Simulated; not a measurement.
# H_i (antibonding, by P) in BP (F-43m), charge −1, part 2 of 2

Aim: the structure, spin and electronic states of H_i (antibonding, by P) in BP (F-43m) with charge −1. The model is a cell of 54 host atoms with 1 H put in.

Plane-wave PAW DFT, r2SCAN and HSE06; relaxation and single points of a defect supercell at fixed charge in a uniform background.

So far: The starting structure; Geometry, r2SCAN.

In doubt: a hybrid run on one k-point (step 3), which bears on gaps, levels and energies.

## 3. Relaxation, HSE06

Level of this step: plane-wave PAW DFT, HSE06; relaxation of all atoms of a supercell at fixed charge in a uniform background; PAW set soft_1.

A change of functional changes the forces, most of all where a carrier localises, so the structure is relaxed again under HSE06.

The sampling is now one point at (¼, ¼, ¼).

Input file qm1.hrelax/input.yaml:

```yaml
crystal:
  checkpoint: "../qm1.relax.run"
  host: checkpoint
total_charge: -1
basis:
  ecutwfc: 420
  xc_grid: 2
hamiltonian:
  xc: hse06
  pseudopotentials: { kind: paw, paw: { folder: soft_1 } }
kpoints:
  mp_grid: { grid: [1, 1, 1], shift: [0.25, 0.25, 0.25] }
scf:
  occupations: { method: fixed }
  max_iter: 60
output:
  forces: true
  charged_corrections:
    epsilon: 9.31
    static_epsilon: 9.42
    defect_position: [0.189277, 0.522611, 0.522611]
relax:
  f_tol: 0.03
  max_steps: 40
  escape_saddle: false
checkpoint:
  write: "../qm1.hrelax.run"
  compress: false
  write_wavefunctions: true
  write_every: 100000
```

The run is started by

```console
$ dft run input.yaml --threads 8 --pin off --max-ram 18841MiB --backend cpu --events-out ev --progress --plain --runs-dir out
```

Numbers of over 12 decimals in the logs are rounded to 6 here.

The program printed:

```text
[...]
Warning: kpoints.mp_grid.shift: disabling space-group detection — at a shift other than 0 and half a step a hybrid functional's run that is held to the crystal's symmetry can end above its lowest state, and by default nothing tells of it, so the full k-mesh [...]
crystal.checkpoint: the structure is that of <dir>, a `relax` run, at its step 6: its result, under r2scan at a charge of -1 e; 55 atoms read, 0 with a starting moment; this deck's functional is hse06; no density is read with it (checkpoint.read); [...]
exact exchange: scf.exx.singularity resolves to wigner_seitz, which cuts the screened interaction at the faces of the exchange supercell's Wigner-Seitz cell, so that each pair interacts once, at the shortest of its separations (the periodic images that this [...]
[...]
davidson cushion auto → on  (no smearing: the cushion is to keep the highest requested band from converging to the state above it; pin scf.eigensolver.cushion to override)
Crystal: 55 atoms, lattice volume = 630.129 Å³
Basis set: ecut = 420 eV, 12339 PW (Γ), exchange–correlation on 144×144×144 points (8 copies of the dense FFT grid, shifted against one another)
Bands: 164, of which v1, the nominal top of the filled ones, is band 109 counted from 1 (108 counted from 0)
Symmetry: 1 space group operations
k-points: 1
[...]
SCF iter   1: F=—  HF=-24652.013164 eV  |F-HF|=—  |Δ(HF+E_count)|=         —  Δρ=9.53e-2  dr2=6.45e1  ethr=1.00e-1  ⟨swp⟩=7.0  Hψ=648  notcnv=0
[...]
SCF iter  13: F=-24631.834073 eV  HF=-24631.834073 eV  |F-HF|=2.23e-8  |Δ(HF+E_count)|=   9.73e-9  Δρ=1.83e-6  dr2=4.20e-8  ethr=1.70e-10  ⟨swp⟩=4.0  Hψ=447  notcnv=0
SCF 1 converged in 13 iterations: F = -24631.834073 eV  dr2 = 4.20e-8
[...]
Exchange kernel: α = 0.2500, screened, ω = 0.2079 Å⁻¹, Wigner–Seitz truncation, v(0) = 835.3300 eV·Å³, q-mesh 1×1×1, nearest image of the exchange supercell L = 9.62 Å, pair-density grid 36×36×36, without the augmentation charges, whose exchange is taken in [...]
Frozen-core exchange: fock
[...]
SCF iter   9: F=-24650.795353 eV  HF=-24650.795353 eV  |F-HF|=7.65e-7  |Δ(HF+E_count)|=   1.56e-5  Δρ=8.71e-6  dr2=4.25e-6  ethr=1.05e-8  ⟨swp⟩=3.0  Hψ=417  notcnv=0
SCF 2 stopped early in 9 iterations: F = -24650.795353 eV  dr2 = 4.25e-6
  Residual-converged pass: ⟨swp⟩=4.0  Hψ=446  notcnv=0  max |occ|·‖R‖ = 6.0e-6 eV (tolerance 6.7e-6 eV)  dr2=4.26e-6  dr2_onsite=8.82e-9  max |Δocc| = 0.0e0
hybrid outer 1: dexx = +7.514e-2 eV, tail = 1.72e-5 eV
SCF iter   1: F=—  HF=-24650.795088 eV  |F-HF|=—  |Δ(HF+E_count)|=         —  Δρ=1.75e-5  dr2=2.46e-6  ethr=3.94e-8  ⟨swp⟩=5.0  Hψ=378  notcnv=0
[...]
SCF iter   3: F=-24650.795088 eV  HF=-24650.795088 eV  |F-HF|=3.14e-8  |Δ(HF+E_count)|=   5.67e-7  Δρ=4.14e-6  dr2=6.88e-8  ethr=6.24e-11  ⟨swp⟩=7.0  Hψ=575  notcnv=0  defer=1
SCF 3 converged in 3 iterations: F = -24650.795088 eV  dr2 = 6.88e-8
[...]
hybrid outer 2: dexx = +7.311e-7 eV, tail = 1.41e-7 eV, Δε = 5.87e-4 eV (about 6.39e-5 eV left of the loop's levels), ΔF = 1.57e-3 eV/Å (tail 4.86e-4)
relax step   1: F+E_penalty+E_count = -24650.79508781 eV  Δ(F+E_penalty+E_count) = +0.000e0 eV  max|allowed force component| = 3.446e-1 eV/Å  Δτ_max = 0.0000 Å  (25 SCF iters, accepted)
[...]
relax step   2: F+E_penalty+E_count = -24650.82409138 eV  Δ(F+E_penalty+E_count) = -2.900e-2 eV  max|allowed force component| = 1.906e-1 eV/Å  Δτ_max = 0.0489 Å  (9 SCF iters, dr2 threshold 7.42e-6 eV, accepted)
relax step   3: F+E_penalty+E_count = -24650.83348485 eV  Δ(F+E_penalty+E_count) = -9.393e-3 eV  max|allowed force component| = 4.122e-2 eV/Å  Δτ_max = 0.0074 Å  (11 SCF iters, dr2 threshold 2.27e-6 eV, accepted)
[...]
relax step   4: F+E_penalty+E_count = -24650.83395847 eV  Δ(F+E_penalty+E_count) = -4.736e-4 eV  max|allowed force component| = 2.431e-2 eV/Å  Δτ_max = 0.0067 Å  (11 SCF iters, accepted)
hybrid SCF converged: 2 outer / 11 inner (+0 warm-up), last move |dexx| = 1.43e-8 eV, tail = 3.37e-8 eV
Stability not checked: this state was not tested for a lower state beside it, because the functional holds exact exchange (a hybrid, or Hartree-Fock), whose exchange loop this test does not read (fock_operator; see scf.lower_state_search)
Free energy (F): -24650.833958 eV
[...]
Internal energy: -24650.833958 eV  (E = F + TS)
E sigma→0 (E₀):  -24650.833958 eV
Fermi energy:    8.942694 eV
[...]
--- Forces (eV/Å), atoms counted from 1 ---
  atom   1  B     -0.00159003    -0.00101726    -0.00105273
  atom   2  P      0.00426050     0.00401898     0.00417164
  [... 1 atom left out ...]
  atom   4  P      0.00888710    -0.00495350     0.00886468
  [... 3 atoms left out ...]
  atom   8  P      0.00865400     0.00866559    -0.00471740
  [... 1 atom left out ...]
  atom  10  P      0.02425101     0.02430564     0.02426966
  atom  11  B     -0.00204745    -0.00207372    -0.01285153
  [... 5 atoms left out ...]
  atom  17  B     -0.00765777    -0.00430367    -0.00440473
  [... 9 atoms left out ...]
  atom  27  B     -0.01281358    -0.00208111    -0.00206187
  [... 1 atom left out ...]
  atom  29  B     -0.00433346    -0.00748128    -0.00436035
  [... 3 atoms left out ...]
  atom  33  B     -0.00438827    -0.00431322    -0.00768335
  [... 12 atoms left out ...]
  atom  46  P     -0.00477897     0.00872855     0.00867660
  [... 8 atoms left out ...]
  atom  55  H     -0.00844729    -0.00868410    -0.00844399
  max |Σ_I F_I| component: 1.93e-4 eV/Å
--- Charged-cell corrections in eV (Makov–Payne, q = -1.000 e, ε = 9.420) ---
[...]
E_corr1          = +0.257494  (monopole, q²α_M/2εL)
[...]
--- Band table (eV) ---
[...]
guard bands above this table: 15 of the run's 164 bands. The solve was not asked for them (output.publish_guard_bands: true or output.eigenvalues: true publishes all)
--- Relaxed structure (4 steps of the walk, 4 accepted, 0 SCFs on fresh bases) ---
  F+E_penalty+E_count = -24650.83395847 eV   max|allowed force component| = 2.431e-2 eV/Å
  atoms:
    - { symbol: B, position: [0.001227, 0.001010, 0.000542] }
    - { symbol: P, position: [0.251055, 0.250560, 0.250094] }
    [... 1 atom left out ...]
    - { symbol: P, position: [0.248488, 0.256910, 0.581667] }
    [... 3 atoms left out ...]
    - { symbol: P, position: [0.248486, 0.582132, 0.256448] }
    [... 1 atom left out ...]
    - { symbol: P, position: [0.248458, 0.582105, 0.581637] }
    - { symbol: B, position: [-0.000314, 0.333330, 0.668845] }
    [... 5 atoms left out ...]
    - { symbol: B, position: [-0.000827, 0.669143, 0.668674] }
    [... 9 atoms left out ...]
    - { symbol: B, position: [0.335667, 0.333329, 0.332864] }
    [... 1 atom left out ...]
    - { symbol: B, position: [0.335496, 0.332818, 0.668674] }
    [... 3 atoms left out ...]
    - { symbol: B, position: [0.335496, 0.669143, 0.332351] }
    [... 12 atoms left out ...]
    - { symbol: P, position: [0.923269, 0.582132, 0.581665] }
    [... 8 atoms left out ...]
    - { symbol: H, position: [0.164461, 0.498101, 0.497639] }
```

It took 2 min on 8 threads of Arm Neoverse V1, shared host; peak memory 1.4 GiB; 16 min of CPU time.

Relaxation path:

```csv
step,energy less that of the first step (eV),largest force component (eV/Å)
1,0.0000,0.3446
2,-0.0290,0.1906
3,-0.0384,0.0412
4,-0.0389,0.0243
```

The atoms that moved most (Å):

```csv
atom,dx,dy,dz,length
H55,-0.036,-0.036,-0.036,0.063
B23,-0.001,0.016,-0.001,0.016
B31,-0.001,-0.001,0.016,0.016
B53,0.016,-0.001,-0.001,0.016
B15,0.005,0.012,0.005,0.014
B27,0.012,0.005,0.005,0.014
B11,0.005,0.005,0.012,0.014
P34,0.001,0.001,-0.008,0.008
```

The largest force component ends at 0.0243 eV/Å, within the tolerance of 0.03 eV/Å. The energy fell by 0.04 eV.

Neighbours of H55 at the end:

```csv
atom,distance (Å)
P8,1.896
P4,1.896
P46,1.896
P10,1.980
B11,2.243
B27,2.243
B15,2.243
B29,2.328
B33,2.328
B17,2.328
```

## 4. Single point on the relaxed structure

The relaxed structure is kept and the sampling changed to a 2×2×2 shifted mesh. This run also reports how far each state near the gap is spread.

The sampling is now a 2×2×2 shifted mesh.

Input file qm1.hyb/input.yaml:

```yaml
crystal:
  checkpoint: "../qm1.hrelax.run"
  host: checkpoint
total_charge: -1
basis:
  ecutwfc: 420
  xc_grid: 2
hamiltonian:
  xc: hse06
  pseudopotentials: { kind: paw, paw: { folder: soft_1 } }
kpoints:
  mp_grid: { grid: [2, 2, 2], shift: [0.5, 0.5, 0.5] }
scf:
  occupations: { method: fixed }
  max_iter: 60
output:
  forces: true
  charged_corrections:
    epsilon: 9.31
    static_epsilon: 9.42
    defect_position: [0.189277, 0.522611, 0.522611]
  eigenvalues: true
  eigenstates: { localisation: true }
  populations: true
checkpoint:
  read: "../qm1.hrelax.run"
  write: "../qm1.hyb.run"
  compress: false
  write_wavefunctions: false
  write_every: 100000
```

The program printed:

```text
[...]
Warning: the atoms were moved onto the symmetric positions of the space group found under crystal.symmetry.tolerance 1.0e-5 (fractional; [...]
Warning: checkpoint.read: the run can stay near the saved state's solution: 6 site(s) moved relative to the saved geometry (max |Δs| = 3.411e-6 fractional); [...]
[...]
Crystal: 55 atoms, lattice volume = 630.129 Å³
Basis set: ecut = 420 eV, 12339 PW (Γ), exchange–correlation on 144×144×144 points (8 copies of the dense FFT grid, shifted against one another)
Bands: 164, of which v1, the nominal top of the filled ones, is band 109 counted from 1 (108 counted from 0)
Symmetry: 6 space group operations
[...]
k-points: 2 of 8 (time reversal used)
[...]
SCF iter   6: F=-24639.368177 eV  HF=-24639.368191 eV  |F-HF|=1.39e-5  |Δ(HF+E_count)|=   2.26e-5  Δρ=5.80e-5  dr2=3.00e-5  ethr=8.84e-8  ⟨swp⟩=4.0  Hψ=901  notcnv=0
SCF 1 stopped early in 6 iterations: F = -24639.368177 eV  dr2 = 3.00e-5
[...]
atom  46  P      0.19851275    -0.03865648    -0.03865648
  [... 8 atoms left out ...]
  atom  55  H      0.14951089     0.14951089     0.14951089
  max |Σ_I F_I| component: 2.86e-6 eV/Å
--- Charged-cell corrections in eV (Makov–Payne, q = -1.000 e, ε = 9.310 of the electrons, 9.420 with the ions) ---
[...]
E_corr1          = +0.260537  (monopole, q²α_M/2εL)
  F Makov-Payne    = n/a  (the rows are of the electrons' constant alone; dft place-levels tells what screens the charge)
[...]
--- Band table (eV) ---
[...]
--- Löwdin populations: 55 sites ---
  site symbol       q [e]
     0      B      3.6466
     1      P      4.3111
  [... 1 atom left out ...]
     3      P      4.2797
  [... 3 atoms left out ...]
     7      P      4.2797
  [... 1 atom left out ...]
     9      P      4.2793
    10      B      3.6499
  [... 5 atoms left out ...]
    16      B      3.6534
  [... 9 atoms left out ...]
    26      B      3.6499
  [... 1 atom left out ...]
    28      B      3.6534
  [... 3 atoms left out ...]
    32      B      3.6534
  [... 12 atoms left out ...]
    45      P      4.2797
  [... 8 atoms left out ...]
    54      H      1.2399
  spilling = 0.008343 (of n_electrons = 218.000000)
[key lines of the parts left out:]
Free energy (F): -24657.817324 eV
Fermi energy:    9.478292 eV
```

It took 1.8 min on 8 threads; peak memory 5.3 GiB; 13 min of CPU time.

Under HSE06 at a 2×2×2 shifted mesh the largest force component on this structure is 0.37 eV/Å, so it isn't at rest in these settings.

States next to the filling edge at the first k-point, on the run's own zero (eigenstates.tsv). The participation number counts the atoms that a state is spread over, of 55; bands count from 0.

```csv
spin,band,energy (eV),occupation,participation,largest share on,share
both,103,7.627,2.00,52.7,B53,0.03
both,104,7.627,2.00,52.7,B23,0.03
both,105,7.913,2.00,52.3,B35,0.03
both,106,8.601,2.00,52.7,B23,0.03
both,107,8.601,2.00,52.7,B53,0.03
both,108,8.940,2.00,9.2,H55,0.30
both,109,11.214,0.00,53.7,P38,0.02
both,110,11.214,0.00,53.7,P38,0.02
both,111,11.324,0.00,50.4,P38,0.03
both,112,11.576,0.00,49.8,B13,0.03
both,113,11.576,0.00,49.8,B5,0.03
```

Under HSE06 at the first k-point of a 2×2×2 shifted mesh, the highest filled state is spread over 9 of 55 atoms, and the lowest empty one, 2.27 eV above it, is spread over 54 of 55 atoms.

Valence electrons by atom (Löwdin), nearest atoms first, with the excess over far atoms of the same element, which can also hold differences between inequivalent host sites (the log counts sites from 0):

```csv
atom,distance from the centre (Å),electrons,excess
H55,0.58,1.240,-
P10,1.40,4.279,-0.036
B29,2.03,3.653,0.007
B17,2.04,3.653,0.007
B33,2.04,3.653,0.007
P4,2.14,4.280,-0.036
P46,2.15,4.280,-0.036
P8,2.15,4.280,-0.036
```

From the caveats of place-levels on the HSE06 run of this state at a 2×2×2 shifted mesh, each cut to its opening words:

- charge −1: how wide its charge is, is not read beside other atoms or cores, and a band state would take no correction
- charge −1: its alignment with the host at atomic sites is doubtful: the mean over the far sites moves by +0.0596 eV from their farther parts to their nearer, more than [...]
- charge −1: the host's ions (past the first shell or, of a walk that freed a part, those that it held) aren't shown at rest: they stand up to 0.049 Å off their sites, 3.76 [...]

## 5. Results

- charge: −1
- total moment: none, the run has no spin polarisation
- energy gained in the first finished relaxation of this state as set up: 2.24 eV, from the start as set up
- largest displacement from the places given at the start (HSE06): 0.60 Å, counted against the far atoms
- neighbours of H55 (HSE06): P 1.90, P 1.90, P 1.90, P 1.98, B 2.24, B 2.24, B 2.24 Å
- correction by place-levels, image charge and alignment (HSE06): 0.22 eV
- highest filled state at the first k-point: spread over 9 of 55 atoms
- lowest empty state at the first k-point: 2.27 eV above it, spread over 54 of 55 atoms

What this shows: At charge −1 the cell relaxes by 2.24 eV from its start (a figure that depends in part on that start) in its first finished relaxation; after the last one (HSE06) atoms stand up to 0.60 Å from the places given at the start; at the first k-point the highest filled state is spread over 9 of 55 atoms and the lowest empty one lies 2.27 eV above it. place-levels (HSE06) holds charge −1 at 0 μB, and puts (0/−1) at 0.99 eV (no change of the lowest state) above the valence top, with a gap of 1.87 eV. The energy fell by 2.244 eV from the randomly displaced start; against the sites as typed, H55 ends farthest off, by 0.53 Å, once the mean shift is taken out. Under HSE06, from the first step to the last the energy fell by 0.039 eV, and the largest move was 0.06 Å (H55). Judged within 0.08 Å, the space group went from F-43m to R3m. What this leaves open: force components of up to 0.37 eV/Å remain in a run at the final settings.

[Logs are printed without paths, hosts, clocks, repeated set-up lines and the standing remarks that a program may print on its own settings, such as how far it seeks lower states.]

[Hosts, paths, dates, database ids (printed as entryN), source tags and the programs' standing remarks are cut or masked in the printed files.]

[A defect's name tells the site on which it was built; relaxed atoms can leave that site.]

[For some hosts the program warned that the k-mesh of the response run may be too coarse for force constants and the static dielectric constant; such warnings are not shown here.]
